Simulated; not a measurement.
# Quasiparticle gap of MoSe2 (P6_3/mmc), part 2 of 2

Aim: the quasiparticle gap of MoSe2 (P6_3/mmc), starting from LDA.

LDA, then G0W0 on it, plane waves, PAW. Known limits of the many-body steps: finite bands, screening cutoff and k mesh; no spin-orbit coupling in G0W0.

So far. Step 2 (The LDA band structure): Over mesh and path the gap is 0.805 eV, from k = Γ to k = (0.200, 0.200, 0.000). The least direct gap found is 1.411 eV, at k = (0.333, 0.333, 0.000). On the 12×12×2 mesh alone the same run gives 0.809 eV, so that mesh misses an edge of LDA: 0.809 − 0.805 = +0.004 eV. Step 3 (One-shot GW): Over 12 of 14 irreducible mesh points the G0W0 gap is 1.149 eV, from k = Γ to k = (0.167, 0.167, 0.000). The LDA gap of this run on the mesh is 0.811 eV.

The database entry behind the starting cell has ideal inner coordinates that were not refined, so it need not match the best structure at ambient conditions.

In doubt: masses and optical values from hybrid runs of this build are listed as unsure (in some of the runs), which bears on the screening that GW takes from such a start.

## Step 4: Spin-orbit coupling in LDA

This run has two-component orbitals with spin-orbit coupling.

This step: DFT, LDA with spin-orbit coupling, plane waves, PAW.

Contents of input.yaml:

```yaml
crystal:
  lattice:
    - [3.288, 0.0, 0.0]
    - [-1.644, 2.8474915276, 0.0]
    - [0.0, 0.0, 12.9]
  atoms:
    - { symbol: Mo, position: [0.3333333333, 0.6666666667, 0.25] }
    - { symbol: Mo, position: [0.6666666667, 0.3333333333, 0.75] }
    - { symbol: Se, position: [0.3333333333, 0.6666666667, 0.6224950393] }
    - { symbol: Se, position: [0.6666666667, 0.3333333333, 0.1224950393] }
    - { symbol: Se, position: [0.3333333333, 0.6666666667, 0.8775049607] }
    - { symbol: Se, position: [0.6666666667, 0.3333333333, 0.3775049607] }
kpoints:
  mp_grid: { grid: [12, 12, 2] }
  band_path:
    path:
      - [0.0, 0.0, 0.0]
      - [0.5, 0.0, 0.0]
      - [0.33333333, 0.33333333, 0.0]
      - [0.0, 0.0, 0.5]
      - [0.5, 0.0, 0.5]
      - [0.33333333, 0.33333333, 0.5]
      - [0.199999998, 0.199999998, 0.0]
    npoints: 1
hamiltonian:
  xc: lda
scf:
  occupations: { method: fermi_dirac, width: 0.02 }
  n_extra_bands: 12
magnetization:
  noncollinear: true
  spin_orbit: true
output:
  eigenvalues: true
  write_density: true
  write_potential: true
  elf: true
  volumetric_format: npy
```

The run is started by

```
dft run input.yaml --threads 3 --pin off --max-ram 92160MiB --backend cuda --events-out ev --progress --plain --runs-dir out --devices 1 --max-vram 13GiB  # rebuilt from the run's record
```

Numbers of over 12 decimals in the logs are rounded to 6 here.

Output:

```text
[...]
GPUs: using 1 of 1 available (devices: 1).
[...]
non-collinear run that drives no moment, with spin-orbit: no starting moment large enough to seed its density (crystal.atoms[].spin), no starting occupations that ask for one, no magnetisation constraint and no magnetic field, so the semilocal B_xc is pinned to zero
[...]
GPU FFT provider: cuFFT
GPU libraries: cuBLAS 13.8.2, cuFFT 12.4.0, cuSOLVER 12.3.4
Crystal: 6 atoms, lattice volume = 120.777 Å³
Basis set: ecut = 420 eV, 2395 PW (Γ)
Bands: 104, of which v1, the nominal top of the filled ones, is band 92 counted from 1 (91 counted from 0)
Symmetry: 24 space group operations + 24 with time reversal
[...]
k-points: 38 of 288
Projection manifold: j_resolved (fully-relativistic pseudo-atomic orbitals)
[...]
GPU buffer pool allocated for 51840 grid points (all kernels)
[...]
SCF iter   1: F=—  HF=-31227.476622 eV  |F-HF|=—  |Δ(HF+E_count)|=         —  Δρ=4.21e-2  dr2=5.22e0  dr2_m=0.00e0 (ungated)  ethr=3.10e-3  |M|=0.00e0 ∫|m|=0.00e0 μB  |m|>n=0.0e0 m-floor=0.0e0 τ_xc=0.0e0  β_m=0.30  ⟨swp⟩=5.8  Hψ=8355  notcnv=0
[...]
spin=Noncollinear: Resta preconditioning applied to the charge; magnetization (m_x, m_y, m_z) channels mix plain (no charge-response kernel on spin).
SCF iter   2: F=—  HF=-31226.825828 eV  |F-HF|=—  |Δ(HF+E_count)|=   6.51e-1  Δρ=3.21e-2  dr2=2.91e0  dr2_m=0.00e0 (ungated)  ethr=3.10e-3  |M|=0.00e0 ∫|m|=0.00e0 μB  |m|>n=0.0e0 m-floor=0.0e0 τ_xc=0.0e0  β_m=0.65  ⟨swp⟩=2.0  Hψ=2482  notcnv=0  defer=188
[...]
SCF iter   9: F=-31225.964711 eV  HF=-31225.964711 eV  |F-HF|=1.89e-8  |Δ(HF+E_count)|=   7.36e-7  Δρ=6.00e-6  dr2=4.98e-8  dr2_m=0.00e0 (ungated)  ethr=1.09e-10  |M|=0.00e0 ∫|m|=0.00e0 μB  |m|>n=0.0e0 m-floor=0.0e0 τ_xc=0.0e0  ⟨swp⟩=7.9  Hψ=8544  notcnv=0
SCF 1 converged in 9 iterations: F = -31225.964711 eV  dr2 = 4.98e-8
[...]
SCF converged after 9 iterations
Magnetization: |M| = 0.0000 μB,  M = (+0.0000, +0.0000, +0.0000) μB
Absolute magnetization: 0.0000 μB (∫|m|)
  site 0: m = (+0.0000, +0.0000, +0.0000) μB, |m| = 0.0000 μB  (R = 1.04 Å)
  site 1: m = (+0.0000, +0.0000, +0.0000) μB, |m| = 0.0000 μB  (R = 1.04 Å)
  site 2: m = (+0.0000, +0.0000, +0.0000) μB, |m| = 0.0000 μB  (R = 1.04 Å)
  site 3: m = (+0.0000, +0.0000, +0.0000) μB, |m| = 0.0000 μB  (R = 1.04 Å)
  site 4: m = (+0.0000, +0.0000, +0.0000) μB, |m| = 0.0000 μB  (R = 1.04 Å)
  site 5: m = (+0.0000, +0.0000, +0.0000) μB, |m| = 0.0000 μB  (R = 1.04 Å)
Free energy (F): -31225.964711 eV
[...]
Internal energy: -31225.964711 eV  (E = F + TS)
E sigma→0 (E₀):  -31225.964711 eV
Fermi energy:    12.613477 eV
[...]
--- Band table (eV; the first three rows and the last of 38) ---
  k-point 0: bands = [... 88 lower, 11.4073, 11.4073, 12.2319, 12.2319, 14.5171, 14.5171, 14.5773, 14.5773, ... 8 higher]
  k-point 1: bands = [... 88 lower, 12.0443, 12.0443, 12.0443, 12.0443, 14.5360, 14.5360, 14.5360, 14.5360, ... 8 higher]
  k-point 2: bands = [... 88 lower, 11.5763, 11.5763, 12.0624, 12.0624, 14.3953, 14.3953, 14.4120, 14.4120, ... 8 higher]
  k-point 37: bands = [... 88 lower, 11.6336, 11.6336, 11.8178, 11.8178, 13.2391, 13.2391, 13.2615, 13.2615, ... 8 higher]
```

Run time: 7.5 s. Hardware: 1 × NVIDIA H100 80GB HBM3 (shared by 6 runs) with 3 threads of AMD EPYC 7R13 (Zen 3), shared host; peak memory 1.3 GiB; 17 s of CPU time.

This step gave:

| Item | Value |
| --- | --- |
| gap | 0.7939 eV |
| valence top at | Γ |
| conduction bottom at | k = (0.200, 0.200, 0.000) |
| least direct gap | 1.359 eV |

Over mesh and listed points the gap is 0.794 eV, from k = Γ to k = (0.200, 0.200, 0.000). The least direct gap found is 1.359 eV, at k = (0.333, 0.333, 0.000). On the 12×12×2 mesh alone the same run gives 0.800 eV, so that mesh misses an edge of LDA+SOC: 0.800 − 0.794 = +0.006 eV. LDA+SOC against LDA: 0.794 − 0.805 = −0.011 eV, with the same mesh, set of files (read in its fully relativistic form for the spin-orbit run) and cutoff, and both edges at the same k points. The spin-orbit run sees mesh and listed points alone, so its gap is an upper bound: the coupling can move an edge off these points, and the change over the zone, its sign included where it is small, is not known.

## Step 5: Side by side

Each gap is the least one over the points named; times are wall times on shared hosts, not benchmarks. A G0W0 time includes the run's own self-consistent start. Runs with listed points see these and the mesh alone, so an edge that moves elsewhere is missed. Rows marked * are further runs, not shown as steps, whose inputs differ from the G0W0 step on the same start in the columns given; solver thresholds can differ too.

```tsv
level	mesh	files, cutoff	bands summed, screening	points	gap (eV)	valence top	conduction bottom	least direct gap (eV)	time
LDA	12×12×2	soft_2 PAW, 420 eV	-	mesh and path	0.805	Γ	(0.200, 0.200, 0.000)	1.411	9.2 s
LDA+SOC	12×12×2	soft_2 PAW, 420 eV	-	mesh and listed points	0.794	Γ	(0.200, 0.200, 0.000)	1.359	7.5 s
G0W0@LDA*	6×6×2	soft_2 PAW, 420 eV	203, 69 eV	12 of 14 irreducible mesh points	1.044	Γ	(0.167, 0.167, 0.000)	1.761	14 s
G0W0@LDA*	6×6×2	soft_2 PAW, 420 eV	490, 138 eV	12 of 14 irreducible mesh points	1.118	Γ	(0.167, 0.167, 0.000)	1.773	35 s
G0W0@LDA	6×6×2	soft_2 PAW, 420 eV	1002, 230 eV	12 of 14 irreducible mesh points	1.149	Γ	(0.167, 0.167, 0.000)	1.770	97 s
G0W0@LDA*	6×6×2	soft_2 PAW, 420 eV	1002, 230 eV, plasmon pole	12 of 14 irreducible mesh points	1.164	Γ	(0.167, 0.167, 0.000)	1.863	2.2 min
```

## Step 6: Results

```json
{
  "LDA gap over mesh and path": "0.805 eV, from k = Γ to k = (0.200, 0.200, 0.000)",
  "G0W0@LDA gap over 12 of 14 irreducible mesh points": "1.149 eV, from k = Γ to k = (0.167, 0.167, 0.000)",
  "LDA+SOC gap over mesh and listed points": "0.794 eV",
  "estimated limit in bands and cutoff, on this mesh": "1.179 eV",
  "GW settings": "6×6×2 mesh, 956 empty bands, screening to 230 eV",
  "known limits": "finite bands, screening cutoff and k mesh; no spin-orbit coupling in G0W0"
}
```

In words: Over 12 of 14 irreducible mesh points the G0W0 gap is 1.149 eV, from k = Γ to k = (0.167, 0.167, 0.000). The LDA gap of this run on the mesh is 0.811 eV. The two states that bound the G0W0 gap lie that far apart at the start, so the correction of the gap is 1.149 − 0.811 = +0.338 eV. The valence state moves by 12.186 − 12.216 = −0.030 eV and the conduction state by 13.335 − 13.027 = +0.308 eV, on the run's own scale; with 203 bands the edge states move by +0.515 and +0.748 eV, so the split between the edges depends on the bands and cutoff. Over mesh and path, LDA puts the conduction bottom at k = (0.200, 0.200, 0.000), where no G0W0 correction was computed. The G0W0 gap over the whole zone is therefore not known from this run; at its settings it can only be equal to or under the 1.149 eV found, and no correction is carried over from another point. For the start itself the gap is 0.805 eV over mesh and path and 0.811 eV on the mesh of the G0W0 run, in runs that differ in mesh (12×12×2 and 6×6×2). From 203 bands and 69 eV to 1002 bands and 230 eV the gap moves by 1.149 − 1.044 = +0.105 eV (rung by rung 1.044, 1.118, 1.149 eV); bands and screening cutoff rise together, so their parts are not told apart. A line in one over the bands through the two highest rungs gives 1.149 + (1.149 − 1.118) × 490 / (1002 − 490) = 1.179 eV, and through the pair below 1.118 + (1.118 − 1.044) × 203 / (490 − 203) = 1.170 eV. The two agree within 0.03 eV and the same two states bound the gap in each rung, so 1.179 eV is taken as an estimate of the limit on this mesh. With the plasmon pole model in place of the contour deformation model and all else as in the G0W0@LDA row with 1002 bands, the gap differs by 1.164 − 1.149 = +0.015 eV. G0W0 on other starts in this series, not shown as steps and not all at these settings: 1.366 eV on HSE06 (6×6×2, soft_2 PAW, 1002 bands, 230 eV) and 1.492 eV on PBE0 (6×6×2, soft_2 PAW, 1002 bands, 230 eV). LDA+SOC against LDA: 0.794 − 0.805 = −0.011 eV, with the same mesh, set of files (read in its fully relativistic form for the spin-orbit run) and cutoff, and both edges at the same k points. The spin-orbit run sees mesh and listed points alone, so its gap is an upper bound: the coupling can move an edge off these points, and the change over the zone, its sign included where it is small, is not known. What spin-orbit coupling does to the G0W0 levels was not computed, so no sum with the G0W0 gap is formed. The G0W0 runs are scalar-relativistic. No pair of G0W0 runs that differ in the mesh alone is shown (6×6×2 is a supercell whose nearest images lie 20 Å apart), so the error from the mesh is not known here. G0W0@LDA runs of this series with other atomic data on the same mesh, not shown as steps, give 1.164 eV (hard PAW, 580 eV, 1463 bands, screening to 299 eV); where bands and cutoffs differ too, the part of the files is not isolated.

[Paths, hosts, dates, memory and timing lines, banners, echoed tables and standing remarks are left out of the program output.]

[Logs are printed without paths, hosts, clocks, repeated set-up lines and the standing remarks that a program may print on its own settings, such as how far it seeks lower states.]

[Runs of the session that timed out or met a known fault of the program may be left out.]

[Cells called generated may have been cut or substituted from an entry of the Crystallography Open Database or the Materials Project.]

[Hosts, paths, dates, database ids (printed as entryN), source tags and the programs' standing remarks are cut or masked in the printed files.]

[Where an RPA ε∞ is given, it is that of the G0W0 mesh and is not shown converged in it. Names of k-points follow the symmetry that the program found, which can be lower than the space group named. Band edges on a path are those of the sampled points; other points can move an edge, and change direct to indirect where valleys lie close.]

[Hybrid gaps are those of their k-mesh and are not shown converged in it.]
